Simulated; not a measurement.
# Be (hcp) as a reference phase

Aim: the relaxed structure and energy per atom of Be (hcp), a reference for formation energies.

Main program and level: unnamed code; plane-wave PAW DFT, PBE; relaxation of a reference phase for chemical potentials; PAW set soft_1.

## 1. Set-up

It takes space group P6_3/mmc (No. 194, hexagonal). Conventional cell: a = 2.287 Å, b = 2.287 Å, c = 3.583 Å, α = 90.00°, β = 90.00°, γ = 120.00°. Be has 12 Be at 2.23 to 2.29 Å nearest.

Structure file:

```cif
data_structure
_symmetry_space_group_name_H-M 'P 1'
_symmetry_Int_Tables_number 1
_cell_length_a 2.2866
_cell_length_b 2.2866
_cell_length_c 3.5833
_cell_angle_alpha 90.000
_cell_angle_beta 90.000
_cell_angle_gamma 120.000
_cell_volume 16.23
loop_
_atom_site_label
_atom_site_type_symbol
_atom_site_fract_x
_atom_site_fract_y
_atom_site_fract_z
_atom_site_occupancy
Be1 Be 0.33333 0.66667 0.25000 1
Be2 Be 0.66667 0.33333 0.75000 1
```

## 2. Reference phase

Cell and atoms are relaxed together, until forces and stress fall under their thresholds.

File pbe/input.yaml:

```yaml
crystal:
  lattice:
    - [2.2866, 0.0, 0.0]
    - [-1.1433, 1.9802536883, 0.0]
    - [0.0, 0.0, 3.5833]
  atoms:
    - { symbol: Be, position: [0.3333333333, 0.6666666667, 0.25] }
    - { symbol: Be, position: [0.6666666667, 0.3333333333, 0.75] }
basis:
  ecutwfc: 420
  xc_grid: 2
hamiltonian:
  xc: pbe
  pseudopotentials: { kind: paw, paw: { folder: soft_1 } }
kpoints:
  mp_grid: { grid: [19, 19, 11] }
scf:
  occupations: { method: fermi_dirac, width: 0.05 }
  max_iter: 150
output:
  forces: true
  stress: true
relax:
  f_tol: 0.01
  max_steps: 60
  cell: {}
checkpoint:
  write: "../pbe.run"
  compress: false
  write_wavefunctions: false
  write_every: 100000
```

On the command line:

```
$ dft run input.yaml --threads 2 --pin off --max-ram 7536MiB --backend cpu --events-out ev --progress --plain --runs-dir out
```

Numbers of over 12 decimals in the logs are rounded to 6 here.

The program printed:

```text
[... repeated set-up lines and file paths are left out, and long positions are rounded to six places ...]
Engine: dft, aarch64-unknown-linux-gnu
Pseudopotentials: kind: paw
Pseudopotential: Be, paw, valence charge 2, recommended cutoff 420 eV (normal), soft_1/Be.paw
Functional definition: PBE
  parameter kappa = 0.804
  parameter beta = 0.066725
  exchange = pbe_x(kappa = kappa, mu = beta*pi^2/3)
  correlation = pbe_c(beta = beta)
Crystal: 2 atoms, lattice volume = 16.225 Å³
Basis set: ecut = 420 eV, 311 PW (Γ), exchange–correlation on 32×32×48 points (8 copies of the dense FFT grid, shifted against one another)
Bands: 6, of which v1, the nominal top of the filled ones, is band 2 counted from 1 (1 counted from 0)
Symmetry: 24 space group operations
Space group: P63/mmc (ITA 194), of the structure as read, at distance tolerance 2.5e-5 Å
k-points: 240 of 3971
Non-local potential: Be, projectors of the file, l = 0: 2, l = 1: 2, l = 2: 1
PAW form: soft (Blöchl's): semilocal exchange-correlation on the pseudo side does not see the compensation charge
PAW one-centre angular grid: Be, 110 points (default); XC on 64 Gauss nodes
Initial density: superposition of atomic densities (chi_scale 0.1, normalization cell)
Initial wavefunctions: pseudopotential atomic-orbital guess
Functional: x = pbe(κ = 0.804, μ = 0.219515), c = pbe(β = 0.066725)
SCF iter   1: F=—  HF=-185.569875 eV  |F-HF|=—  |Δ(HF+E_count)|=         —  Δρ=1.41e-2  dr2=2.40e-2  ethr=3.10e-3  ⟨swp⟩=4.5  Hψ=12409  notcnv=0
preconditioner: auto → none  [insulator: Δε(μ)=0.173 eV  Ē_g=12.623 eV  σ=0.050 eV  W_gap=0.69  n_scr=2 (ndim 8)  ℏωp=18.4 eV  f_vac=0.000  D(μ)=0.08/eV (n_scr^D=0)  ε∞_Penn≈3.1]
SCF iter   2: F=—  HF=-185.537109 eV  |F-HF|=—  |Δ(HF+E_count)|=   3.28e-2  Δρ=6.61e-3  dr2=5.10e-3  ethr=6.01e-4  ⟨swp⟩=1.9  Hψ=3773  notcnv=0
SCF iter   3: F=—  HF=-185.528105 eV  |F-HF|=—  |Δ(HF+E_count)|=   9.00e-3  Δρ=1.32e-4  dr2=1.61e-6  ethr=1.27e-4  ⟨swp⟩=1.2  Hψ=1496  notcnv=0
SCF iter   4: F=—  HF=-185.528140 eV  |F-HF|=—  |Δ(HF+E_count)|=   3.45e-5  Δρ=1.21e-5  dr2=9.40e-9  ethr=2.50e-9  ⟨swp⟩=4.0  Hψ=3609  notcnv=0
SCF iter   5: F=-185.528140 eV  HF=-185.528140 eV  |F-HF|=7.17e-11  |Δ(HF+E_count)|=   4.68e-9  Δρ=1.66e-6  dr2=2.37e-10  ethr=2.35e-10  ⟨swp⟩=2.0  Hψ=4087  notcnv=0
SCF 1 converged in 5 iterations: F = -185.528140 eV  dr2 = 2.37e-10
  greatest PAW one-centre occupation: 0.352 electrons in one spin orbital (limit 2), on the Be atom at site 1 (counted from 0), in its partial waves of l = 0
relax step   1: F+E_penalty+E_count = -185.52813971 eV  Δ(F+E_penalty+E_count) = +0.000e0 eV  max|allowed force component| = 1.665e-16 eV/Å  Δτ_max = 0.0000 Å  P = -3.032 GPa  Ω = 16.225 Å³  (5 SCF iters, dr2 threshold 1.00e-7 eV, accepted)
[... the SCF cycles and remarks between the steps are left out from here to the last step ...]
relax step   2: F+E_penalty+E_count = -185.53188359 eV  Δ(F+E_penalty+E_count) = -3.744e-3 eV  max|allowed force component| = 1.573e-16 eV/Å  Δτ_max = 0.0000 Å  P = -1.307 GPa  Ω = 15.978 Å³  energy of the carried Pulay correction = +5.307e-5 eV  (3 SCF iters, dr2 threshold 2.00e-7 eV, accepted)
relax step   3: F+E_penalty+E_count = -185.53261107 eV  Δ(F+E_penalty+E_count) = -7.275e-4 eV  max|allowed force component| = 6.476e-17 eV/Å  Δτ_max = 0.0000 Å  P = +0.137 GPa  Ω = 15.790 Å³  energy of the carried Pulay correction = +9.456e-5 eV  (3 SCF iters, dr2 threshold 2.00e-7 eV, accepted)
relax step   4: F+E_penalty+E_count = -185.53262471 eV  Δ(F+E_penalty+E_count) = -1.364e-5 eV  max|allowed force component| = 7.401e-17 eV/Å  Δτ_max = 0.0000 Å  P = +0.002 GPa  Ω = 15.806 Å³  energy of the carried Pulay correction = +9.093e-5 eV  (3 SCF iters, dr2 threshold 2.00e-7 eV, accepted)
relax step   5: F+E_penalty+E_count = -185.53262540 eV  Δ(F+E_penalty+E_count) = -6.924e-7 eV  max|allowed force component| = 1.388e-16 eV/Å  Δτ_max = 0.0000 Å  P = +0.000 GPa  Ω = 15.806 Å³  energy of the carried Pulay correction = +9.084e-5 eV  (2 SCF iters, dr2 threshold 9.15e-9 eV, accepted)
Initial wavefunctions: pseudopotential atomic-orbital guess (no wavefunctions were taken with the density)
iter 1 solved again at ethr=1.64e-9 eV; its pass at ethr=3.10e-3 eV (dr2=6.55e-8 eV) is discarded
SCF iter   1: F=—  HF=-185.532510 eV  |F-HF|=—  |Δ(HF+E_count)|=         —  Δρ=1.91e-5  dr2=9.20e-9  ethr=1.64e-9  ⟨swp⟩=3.1  Hψ=17084  notcnv=0
SCF iter   2: F=—  HF=-185.532545 eV  |F-HF|=—  |Δ(HF+E_count)|=   3.49e-5  Δρ=1.13e-5  dr2=5.07e-9  ethr=2.30e-10  ⟨swp⟩=2.0  Hψ=1927  notcnv=0
SCF iter   3: F=—  HF=-185.532545 eV  |F-HF|=—  |Δ(HF+E_count)|=   1.04e-8  Δρ=2.13e-6  dr2=3.77e-10  ethr=1.27e-10  ⟨swp⟩=2.0  Hψ=1920  notcnv=0
SCF iter   4: F=—  HF=-185.532545 eV  |F-HF|=—  |Δ(HF+E_count)|=  1.00e-10  Δρ=7.37e-7  dr2=4.26e-11  ethr=9.43e-12  ⟨swp⟩=1.0  Hψ=1440  notcnv=0
SCF iter   5: F=-185.532545 eV  HF=-185.532545 eV  |F-HF|=5.68e-14  |Δ(HF+E_count)|=  1.76e-11  Δρ=3.54e-8  dr2=1.09e-13  ethr=1.00e-12  ⟨swp⟩=4.0  Hψ=3605  notcnv=0
SCF 6 converged in 5 iterations: F = -185.532545 eV  dr2 = 1.09e-13
relax step   6: F+E_penalty+E_count = -185.53254474 eV  Δ(F+E_penalty+E_count) = +8.066e-5 eV  max|allowed force component| = 1.480e-16 eV/Å  Δτ_max = 0.0000 Å  P = -0.006 GPa  Ω = 15.806 Å³  stress off target by 8.87e-3 GPa  SCF on the basis re-selected at this cell (its energy is not comparable with the rows above)  (5 SCF iters)
basis re-selected at this cell: Δ(F+E_penalty+E_count) = +8.066e-5 eV, ΔP = -0.007 GPa vs the last step (what re-selecting the basis moved, of the pressure what is left beyond the Pulay correction that the steps carried, after the strain that the cell walked [...]
SCF converged after 5 iterations
Free energy (F): -185.532545 eV
Harris-Foulkes:  -185.532545 eV  (|F-HF|=5.68e-14)
Internal energy: -185.531891 eV  (E = F + TS)
E sigma→0 (E₀):  -185.532218 eV
Entropy (-TS):   -0.000654 eV (-0.327 meV/atom)
Fermi energy:    8.205399 eV
--- Per-component energies (eV) ---
  E_band       = 12.260269
  E_kinetic    = 42.686352
  E_local      = 6.388052  (includes V_loc(G=0)·N_el)
  E_nonlocal   = 7.587733
  E_hartree    = 0.077289
  E_xc         = -40.866075
  E_vxc        = -41.434980  (∫ρ·V_xc dr)
  E_paw        = -117.904806  (= ΣΔE_a)
  E_vpaw       = -3.121464  (= ΣTr[D̂ρ^β])
  E_aug_tail   = -0.000001  (compensation charges beyond the density's cutoff)
  E_ewald      = -83.500434
  E_smearing   = -0.000654  (= −TS)
  E_closure    = 0.000000  (closes the sum)
  Σ components = -185.532545   (vs F -185.532545, Δ=0.00e0)
--- Forces (eV/Å), atoms counted from 1 ---
  atom   1  Be    -0.00000000     0.00000000     0.00000000
  atom   2  Be    -0.00000000    -0.00000000    -0.00000000
  max |Σ_I F_I| component: 1.11e-16 eV/Å
--- Stress (GPa, compression-positive) ---
       -0.005244      -0.000000       0.000000
       -0.000000      -0.005244       0.000000
        0.000000       0.000000      -0.008872
  P = ⅓ Tr σ = -0.0065 GPa (-0.065 kbar)
--- Relaxed structure (5 steps of the walk, 5 accepted, 1 SCFs on fresh bases) ---
  F+E_penalty+E_count = -185.53254474 eV   max|allowed force component| = 1.480e-16 eV/Å   (the final SCF, on the basis selected at the relaxed cell)
  cell:  # Å, volume = 15.8063 Å³
    - [2.262189, 0, 0.0]
    - [-1.131094, 1.959113, 0.0]
    - [0.0, 0.0, 3.566487]
  atoms:
    - { symbol: Be, position: [0.333333, 0.666667, 0.25] }
    - { symbol: Be, position: [0.666667, 0.333333, 0.75] }
```

Elapsed: 6.4 s, on 2 threads of Arm Neoverse V2, shared host; peak memory 0.3 GiB.

Relaxation path:

```tsv
step	energy less that of the first step (eV)	largest force component (eV/Å)	pressure (GPa)	volume (Å³)
1	0.0000	0.0000	-3.03	16.23
2	-0.0037	0.0000	-1.31	15.98
3	-0.0045	0.0000	0.14	15.79
4	-0.0045	0.0000	0.00	15.81
5	-0.0045	0.0000	0.00	15.81
6*	-0.0044	0.0000	-0.01	15.81
```

Relaxation steps marked * repeat the geometry before them on a plane-wave basis chosen anew for their cell, so energy and pressure can jump there.

Forces are held to the 24 operations that the run works with; a distortion that breaks them can't arise in this run.

```tsv
conventional cell, symmetrised	before	after	change
a (Å)	2.287	2.262	-1.1 %
b (Å)	2.287	2.262	-1.1 %
c (Å)	3.583	3.566	-0.5 %
volume (Å³/atom)	8.11	7.90	-2.6 %
```

Final coordinates:

```xyz
2
Lattice="2.2622 0.0000 0.0000 -1.1311 1.9591 0.0000 0.0000 0.0000 3.5665" Properties=species:S:1:pos:R:3 pbc="T T T"
Be    0.0000    1.3061    0.8916
Be    1.1311    0.6530    2.6749
```

Numbers from this step:

| Property | Result |
| --- | --- |
| energy per atom on the program's zero | -92.7661 eV |

The relaxation ends with a pressure of -0.01 GPa.

## 3. Outcome

| Property | Result |
| --- | --- |
| volume per atom, start and end | 8.11 and 7.90 Å³ |
| cell vectors at the end, lengths | 2.262, 2.262, 3.566 Å |

In words: The cell shrank by 2.6 % in volume. The energy per atom is on the program's own zero and has a meaning only in differences between runs alike.

[Logs are printed without paths, hosts, clocks, repeated set-up lines and the standing remarks that a program may print on its own settings, such as how far it seeks lower states.]

[Elemental Th, Pa, Ac and Ra were run at their measured lattice, without relaxation.]

[Hosts, paths, dates, database ids (printed as entryN), source tags and the programs' standing remarks are cut or masked in the printed files.]
